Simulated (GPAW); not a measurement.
Two runs for the P K edge of atom 7 in Ag3PO4 (P-43n). Run A: GPAW, LDA, excited-electron core hole (neutral cell), 32-atom cell with 8.5 Å between holes, 4×4×4 k points, dipole transitions, Gaussian full width 0.9 eV up to 4 eV, rising linearly to 3.5 eV at 25 eV. Run B differs in one choice.

Energy from the lowest empty level; intensity scaled to a mean of 1 over the first 20 eV:

| E (eV) | A | B |
| --- | --- | --- |
| -2.0 | 0.00 | 0.00 |
| -1.5 | 0.00 | 0.00 |
| -1.0 | 0.00 | 0.00 |
| -0.5 | 0.00 | 0.01 |
| 0.0 | 0.02 | 0.04 |
| 0.5 | 0.06 | 0.10 |
| 1.0 | 0.14 | 0.17 |
| 1.5 | 0.25 | 0.35 |
| 2.0 | 0.45 | 0.52 |
| 2.5 | 0.68 | 0.60 |
| 3.0 | 0.82 | 1.08 |
| 3.5 | 1.91 | 3.10 |
| 4.0 | 4.78 | 4.76 |
| 4.5 | 4.71 | 4.17 |
| 5.0 | 2.96 | 2.28 |
| 5.5 | 1.50 | 1.30 |
| 6.0 | 0.96 | 1.04 |
| 6.5 | 0.93 | 0.94 |
| 7.0 | 0.82 | 0.71 |
| 7.5 | 0.63 | 0.46 |
| 8.0 | 0.53 | 0.43 |
| 8.5 | 0.55 | 0.56 |
| 9.0 | 0.63 | 0.66 |
| 9.5 | 0.66 | 0.61 |
| 10.0 | 0.59 | 0.51 |
| 10.5 | 0.49 | 0.46 |
| 11.0 | 0.43 | 0.46 |
| 11.5 | 0.42 | 0.51 |
| 12.0 | 0.48 | 0.59 |
| 12.5 | 0.60 | 0.66 |
| 13.0 | 0.70 | 0.68 |
| 13.5 | 0.75 | 0.67 |
| 14.0 | 0.74 | 0.66 |
| 14.5 | 0.73 | 0.70 |
| 15.0 | 0.75 | 0.78 |
| 15.5 | 0.81 | 0.88 |
| 16.0 | 0.88 | 0.93 |
| 16.5 | 0.93 | 0.93 |
| 17.0 | 0.94 | 0.91 |
| 17.5 | 0.94 | 0.91 |
| 18.0 | 0.96 | 0.95 |
| 18.5 | 1.01 | 1.03 |
| 19.0 | 1.08 | 1.11 |
| 19.5 | 1.13 | 1.14 |
| 20.0 | 1.13 | 1.11 |
| 20.5 | 1.07 | 1.02 |
| 21.0 | 0.96 | 0.89 |
| 21.5 | 0.83 | 0.76 |
| 22.0 | 0.71 | 0.65 |
| 22.5 | 0.61 | 0.58 |
| 23.0 | 0.54 | 0.52 |
| 23.5 | 0.50 | 0.48 |
| 24.0 | 0.47 | 0.45 |
| 24.5 | 0.45 | 0.43 |
| 25.0 | 0.43 | 0.41 |
| 25.5 | 0.41 | 0.39 |
| 26.0 | 0.39 | 0.38 |
| 26.5 | 0.37 | 0.36 |
| 27.0 | 0.36 | 0.35 |
| 27.5 | 0.35 | 0.33 |
| 28.0 | 0.33 | 0.32 |
| 28.5 | 0.32 | 0.31 |
| 29.0 | 0.31 | 0.30 |
| 29.5 | 0.30 | 0.30 |
| 30.0 | 0.30 | 0.32 |
| 30.5 | 0.31 | 0.34 |
| 31.0 | 0.33 | 0.37 |
| 31.5 | 0.36 | 0.39 |
| 32.0 | 0.39 | 0.42 |

Q: What was changed?
a) the size of the supercell
b) the broadening
c) the plane-wave cutoff
d) the k mesh of the spectrum

(a): run B changes the supercell atoms from 32 to 16. Against the first run the r.m.s. difference is 17 %. A shift of -0.2 eV leaves 6 %. The highest intensity below 16 eV goes from 4.2 eV (5.21) to 4.1 eV (4.84). Other settings could leave a like mark; this is the one that was changed.

Run times and hardware (GPAW, LDA, Ag3PO4, cutoff 500 eV), all on 4 MPI ranks of Arm Neoverse V2, shared host:

| run | atoms | k-mesh | spectrum's k-mesh | empty bands | core hole | wall time |
| --- | --- | --- | --- | --- | --- | --- |
| SCF | 16 | 4×4×4 | – | – | – | 39 s |
| core-level spectrum | 32 | 3×3×3 | 4×4×4 | 262 | XCH | 9.1 min |
| core-level spectrum | 16 | 3×3×3 | 4×4×4 | 133 | XCH | 1.7 min |

[Hosts, paths, dates, database ids (printed as entryN), source tags and the programs' standing remarks are cut or masked in the printed files.]

[Lists of maxima count a maximum above −3 eV only where it reaches 4 % of the highest in the window and stands out from its surroundings by 2 % of it (1.5 % where it reaches 55 %); shoulders and weaker maxima are passed over, and of the rest the first, up to two pre-edge ones and the few strongest are named.]
